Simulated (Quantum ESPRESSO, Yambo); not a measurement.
Planning a run of Yambo 5.3.0 on CsI (Pm-3m). The input:

```
HF_and_locXC
gw0
dyson
ppa
em1d
rim_cut
RandQpts= 1000000
RandGvec= 1 RL
EXXRLvcs= 76 Ry
VXCRLvcs= 304 Ry
Chimod= "HARTREE"
% BndsRnXp
 1 | 66 |
%
NGsBlkXp= 6.5 Ry
% LongDrXp
 1 | 1 | 1 |
%
% GbndRnge
 1 | 66 |
%
DysSolver= "n"
ExtendOut
PPAPntXp= 27.21138 eV
% QPkrange
 6 | 6 | 16 | 19 |
 1 | 1 | 16 | 19 |
%
```

```sh
OMP_NUM_THREADS=1 mpirun -n 4 yambo -F gw1.in -J gw1 -C gw1 > gw1.log
```

The stored states that it reads are on a 4×4×4 mesh. The structure is cubic, space group Pm-3m (No. 221). Conventional cell: a = 4.567 Å, b = 4.567 Å, c = 4.567 Å, α = 90.00°, β = 90.00°, γ = 90.00°. Nearest to Cs lie 8 I at 3.95 Å. Nearest to I lie 8 Cs at 3.95 Å. Farther neighbours and most contacts between anions are not listed.

Question: Estimate wall time and host memory on 4 MPI ranks of Arm Neoverse V1, shared host.

It took 54 s; on shared hardware allow 27 s to 1.8 min. Peak host memory was 1.9 GiB.

The screening grows as filled bands × empty bands × pairs of k points, times the square of the screening basis for the matrix.

[Paths, hosts, dates, memory and timing lines, banners, echoed tables and standing remarks are left out of the program output.]

[Logs are printed without paths, hosts, clocks, repeated set-up lines and the standing remarks that a program may print on its own settings, such as how far it seeks lower states.]

[Runs of the session that timed out or met a known fault of the program may be left out.]

[Hosts, paths, dates, database ids (printed as entryN), source tags and the programs' standing remarks are cut or masked in the printed files.]

[This study's Quantum ESPRESSO runs used version 7.5.]
